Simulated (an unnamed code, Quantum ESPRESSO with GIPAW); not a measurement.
**KH2N: from the crystal structure to its NMR spectrum**

The task is to compute NMR shifts of KH2N site by site and to simulate its spectra.

Calculated with Quantum ESPRESSO with GIPAW 8.0dev (patched build); DFT, PBEsol, plane-wave PAW (pslibrary 1.0.0 recipes), scalar-relativistic, GIPAW; a patched development version of the program.

Report form: the programs' logs are mostly left out.

### Step 1. Set-up

It takes space group P2_1/m (No. 11, monoclinic). Conventional cell: a = 4.586 Å, b = 3.904 Å, c = 6.223 Å, α = 90.00°, β = 95.80°, γ = 90.00°. Nearest to K lie 6 N at 2.76 to 3.48 Å and 8 H at 2.78 to 3.52 Å. N has 6 H at 1.04 to 3.18 Å and 6 K at 2.76 to 3.48 Å nearest. H has 1 N at 1.04 Å and 3 H at 1.59 to 2.33 Å and 3 K at 2.78 to 2.96 Å nearest. Farther neighbours and most contacts between anions are not listed.

The cell is an entry of the Crystallography Open Database; it need not be the form that is stable at ambient conditions.

This structure had its atoms relaxed beforehand (DFT, PBEsol-D3(BJ), plane-wave PAW, default files (PAW set soft_2), scalar-relativistic, the unnamed code), starting from the database entry, since shieldings follow bond lengths closely.

### Step 2. Self-consistent run

The shielding is a linear response of the occupied states, which this run provides. It is converged far beyond what an energy needs, since the response uses the wavefunctions themselves. No empty states are asked for: the response is solved without them. The mesh has a spacing of 0.23 Å⁻¹ at most. The PAW files were made with ld1.x from the pslibrary 1.0.0 recipes, with GIPAW reconstruction switched on.

Contents of scf.in:

```
&control
  calculation = 'scf'
  prefix = 'x'
  outdir = './tmp/'
  pseudo_dir = './'
/
&system
  ibrav = 0
  nat = 8
  ntyp = 3
  ecutwfc = 55
  ecutrho = 340
  nbnd = 16
/
&electrons
  conv_thr = 1.0d-10
  mixing_beta = 0.7
  electron_maxstep = 100
/
ATOMIC_SPECIES
  K 39.098 K.pbesol-spn-kjpaw_psl.1.0.0-gipaw.UPF
  N 14.007 N.pbesol-n-kjpaw_psl.1.0.0-gipaw.UPF
  H 1.008 H.pbesol-kjpaw_psl.1.0.0-gipaw.UPF
CELL_PARAMETERS angstrom
  4.58600000 0.00000000 0.00000000
  0.00000000 3.90400000 0.00000000
  -0.62887334 0.00000000 6.19114265
ATOMIC_POSITIONS crystal
  K 0.78230819 0.75000000 0.68829523
  K 0.21769181 0.25000000 0.31170477
  N 0.71955928 0.75000000 0.24170716
  N 0.28044072 0.25000000 0.75829284
  H 0.30887120 0.45341569 0.86514126
  H 0.69112880 0.95341569 0.13485874
  H 0.69112880 0.54658431 0.13485874
  H 0.30887120 0.04658431 0.86514126
K_POINTS automatic
  6 7 5 0 0 0
```

Launch:

```
$ mpirun -np 4 pw.x -nk 4 -in scf.in > scf.out
```

It converged in 13 cycles to an estimated accuracy of 8e-11 Ry, on 64 irreducible k-points.

### Step 3. GIPAW: job nmr

A uniform field breaks periodicity, so gipaw.x applies it as a wave of small q and takes the limit. It solves for the first-order states, builds the induced current and gets the field at each nucleus by Biot–Savart; the PAW spheres add what the smooth waves miss near the nuclei. pawproj makes the reconstruction use the PAW data sets' own projectors.

Contents of nmr.in:

```
&inputgipaw
  job = 'nmr'
  prefix = 'x'
  tmp_dir = './tmp/'
  restart_mode = 'from_scratch'
  verbosity = 'low'
  q_gipaw = 0.01
  spline_ps = .true.
  conv_threshold = 1.0d-11
  use_nmr_macroscopic_shape = .false.
  pawproj(1) = .true.
  pawproj(2) = .true.
  pawproj(3) = .true.
/
```

Launch:

```
$ mpirun -np 4 gipaw.x -in nmr.in > nmr.out
```

The f-sum rule is met to 0.0052 of 33.4 (0.02 %). Converged shieldings require that this miss be small, but a small miss does not prove them. This build smooths some augmentation functions of the files as it reads them, which, it says, moves results; by how much was not measured here.

From the symmetric part of each tensor, with principal values σ11 ≤ σ22 ≤ σ33: σ_iso is their mean, the span is σ33 − σ11 and the skew 3(σ_iso − σ22)/span. (gipaw.x prints an anisotropy in another convention.)

```csv
site,atom no.,atoms in cell,σ_iso (ppm),span (ppm),skew
K,1,2,1121.2,27.4,0.83
N,3,2,185.5,20.7,0.57
H,5,4,25.73,10.60,0.55
```

The macroscopic shape term is switched off. For a spherical sample the valence susceptibility of this run would add about 8 ppm to every site, a rough estimate, since the susceptibility converges slowly and lacks part of the PAW terms. Differences within the crystal don't depend on it, but shieldings of different compounds can't be compared to better than a few ppm without it.

In this run the largest span is that of K (site symmetry m), with principal values 1111.3, 1113.7 and 1138.7 ppm. On H the most shielded direction lies 7° off its short bond to N.

How the isotropic values are made up (ppm). The core part is that of the free atom's core; bare is the current of the smooth valence states; the last two are what the PAW spheres add to the diamagnetic and the paramagnetic current:

```csv
site,core,bare,"reconstruction, dia","reconstruction, para"
K,1192.4,112.3,-3.6,-180.0
N,235.2,33.9,6.4,-90.0
H,0.0,24.7,1.1,0.0
```

### Step 4. Field gradients

2H, 14N and 39K have a quadrupole moment, which couples to the field gradient and broadens the lines. The gradient is a property of the ground-state density and needs no response; it is taken from a second code that counts the whole PAW charge. C_Q = eQV_zz/h, with Q = 0.00285783 barn for 2H, 0.02044 barn for 14N, 0.0603 barn for 39K.

This step: DFT, PBEsol, plane-wave PAW, default files (PAW set soft_2), scalar-relativistic, field gradients (unnamed code), on the same atoms.

Contents of input.yaml:

```yaml
crystal:
  lattice:
    - [4.586, 0.0, 0.0]
    - [0.0, 3.904, 0.0]
    - [-0.6288733374, 0.0, 6.191142651]
  atoms:
    - { symbol: K, position: [0.7823081916, 0.75, 0.6882952258] }
    - { symbol: K, position: [0.2176918084, 0.25, 0.3117047742] }
    - { symbol: "N", position: [0.7195592846, 0.75, 0.2417071561] }
    - { symbol: "N", position: [0.2804407154, 0.25, 0.7582928439] }
    - { symbol: H, position: [0.308871202, 0.4534156922, 0.8651412592] }
    - { symbol: H, position: [0.691128798, 0.9534156922, 0.1348587408] }
    - { symbol: H, position: [0.691128798, 0.5465843078, 0.1348587408] }
    - { symbol: H, position: [0.308871202, 0.0465843078, 0.8651412592] }
kpoints:
  mp_grid: { grid: [6, 7, 5] }
scf:
  occupations: { method: fixed }
hamiltonian:
  xc: pbesol
output:
  forces: false
  stress: false
  efg:
    quadrupole_moments_barn: { K: 0.0603, "N": 0.02044, H: 0.00285783 }
```

Launch:

```
$ dft run input.yaml --threads 4 --pin off --max-ram 8192MiB --backend cpu --events-out ev --progress --plain --runs-dir out
```

Elapsed: 0.98 s, on 4 threads; peak memory 0.5 GiB.

gipaw.x (job efg) gives them too; on PAW files it lacks the augmentation charge of neighbouring atoms. V_zz in 10²¹ V/m²:

```csv
site,unnamed code,gipaw.x,"η_Q, first","η_Q, second"
K,0.568,0.581,0.36,0.27
N,-7.020,-6.892,0.79,0.78
H,3.608,3.809,0.12,0.12
```

Gradients over 0.05 agree within 6 %.

Among nuclei of half-integer spin the second-order effect is largest for 39K on K (spin 3/2, C_Q 0.83 MHz): at 9.4 T it moves the centre of gravity of the MAS line by -51 ppm from δ_iso, and by a quarter of that at twice the field, by δ_Q = −(3/40)(C_Q/ν0)²(1 + η²/3)[I(I+1) − 3/4]/[I²(2I−1)²] × 10⁶ ppm with ν0 = 18.7 MHz.

### Step 5. NMR parameters by site

A shielding is counted from the bare nucleus and a shift from a reference compound, with the opposite sign. A fitted line does better than one reference, as its slope takes up part of the functional's error. For ¹H and ⁷Li, with little paramagnetic shielding, slope and scatter come mostly from geometry, vibration and the shape term.

To turn shieldings into shifts, lines fitted to measured solids are used. 1H: δ = (29.71 − σ) / 1.204, zero at TMS, fitted to 11 measured values, from Ca(BH4)2, Ca(OH)2, CsH2PO4, LiBH4, LiH, MgH2, NaH, NaOH and NH4H2PO4, with a scatter of 0.61 ppm r.m.s., with σ taken with the shape term of a sphere (7.7 ppm here). Kinds of site that fitted badly were split off after the misses were seen, so the scatter is that of the points kept.

Covalently bonded atoms count as neighbours within 1.18 times the sum of their radii. Otherwise a cation's neighbours lie within 1.2 times its shortest bond (1.3 for large cations, each anion's radius taken off where they differ), and an anion's are the cations that count it.

```csv
site,atom no.,atoms in cell,surroundings,bonds (Å),δ_iso (ppm),C_Q (MHz),η_Q
K,1,2,KN6,2.76 to 3.48,-,0.83,0.36
N,3,2,bound to H2,1.035,-,-3.47,0.79
H,5,4,bound to N,1.035,-3.08,0.249,0.12
```

Simulated spectrum, 1H MAS at 62.5 kHz, 20 T (851.5 MHz), lines broadened by 0.5 ppm; rigid lattice, with dipolar and J couplings left out: a single narrow line at -3.08 ppm.

Simulated spectrum: 39K fast MAS, 9.4 T (18.7 MHz), central transition to second order, lines broadened by 3 ppm; the axis counts ppm from the isotropic position of K, as −Δσ; rigid lattice, with dipolar and J couplings and satellite transitions left out.

offset (ppm), intensity and a bar:
```
      9.6       0.00 
      4.9       0.00 
      0.2       0.00 
     -4.5       0.03 #
     -8.9       0.39 ############
    -13.6       0.48 ##############
    -18.3       0.53 ################
    -22.6       0.59 ##################
    -27.3       0.70 #####################
    -32.0       0.99 ##############################
    -32.4       1.00 ##############################
    -36.4       0.77 #######################
    -41.1       0.66 ####################
    -45.8       0.61 ##################
    -50.5       0.59 ##################
    -54.8       0.59 ##################
    -59.5       0.62 ##################
    -64.2       0.69 #####################
    -68.6       0.92 ############################
    -70.0       1.00 ##############################
    -73.3       0.63 ###################
    -78.0       0.46 ##############
    -82.3       0.39 ############
    -87.0       0.35 ##########
    -91.7       0.25 ########
    -96.4       0.10 ###
   -100.7       0.09 ###
   -105.5       0.09 ###
   -110.2       0.08 ##
   -114.5       0.08 ##
   -119.2       0.08 ##
   -123.9       0.06 ##
   -128.2       0.00 
   -132.9       0.00 
   -137.6       0.00 
   -142.0       0.00
```

Most prominent maxima (ppm: height): -32.4: 1.00, -70.0: 1.00.

### Step 6. What the settings change

Each row names what was changed: the structure as given shows what the relaxation did; another mesh tests the sampling of the zone; another cutoff tests the basis.

Changes of σ_iso (ppm) against the run above (PBEsol, cutoffs 55 and 340 Ry, mesh 6×7×5).

```csv
run,f-sum miss,K,N,H
structure as given,0.0061,+11.8,-9.4,-0.43
mesh 8×9×6,0.0027,+0.2,+0.3,+0.00
cutoffs 45 and 340 Ry (coarse on purpose),0.0051,-2.8,-0.2,-0.06
```

The largest move is +11.8 ppm, on K, from structure as given.

### Step 7. What goes wrong with a poor setting

One more run, with a slip of the kind that is easily made.

Edit scf.in of step 2 so:

```diff
@@ -17,3 +17,3 @@
   mixing_beta = 0.7
-  electron_maxstep = 100
+  electron_maxstep = 3
 /
```

Launch:

```
$ mpirun -np 4 pw.x -nk 4 -in scf.in > scf.out
```

The SCF did not converge, so no response was computed. The fault: too few SCF iterations. 

### Step 8. What came out

```yaml
1h_shift: -3.08 ppm
2h_size_of_c_q: 0.249 MHz
15n_shielding_without_shape_term: 185.5 ppm
14n_size_of_c_q: 3.47 MHz
39k_shielding_without_shape_term: 1121.2 ppm
39k_size_of_c_q: 0.83 MHz
```

**Reading.** 1H has one site (bound to N), with isotropic shift -3.08 ppm. Going to mesh 8×9×6 changes no isotropic shielding by more than 0.33 ppm, so the main run is converged in that respect. A higher cutoff was not carried through on these files. The cheaper run with cutoffs 45 and 340 Ry is off by 0.060 ppm on H, and by 2.9 ppm at most. Hydrogen's values are less sure: spans of ¹H carry errors of some ppm on PAW files, the bulk susceptibility matters on its narrow scale, and it is treated as a fixed classical nucleus at 0 K. This build of gipaw.x prints that it is not audited and that its numbers are no references by themselves. It also reports spline_ps as false although the input sets it; why was not traced.

[Logs are printed without paths, hosts, clocks, repeated set-up lines and the standing remarks that a program may print on its own settings, such as how far it seeks lower states.]

[Hosts, paths, dates, database ids (printed as entryN), source tags and the programs' standing remarks are cut or masked in the printed files.]

[Where no reference line passes its bar on scatter, no shift is given, so a measured shift of this compound may stand uncompared.]
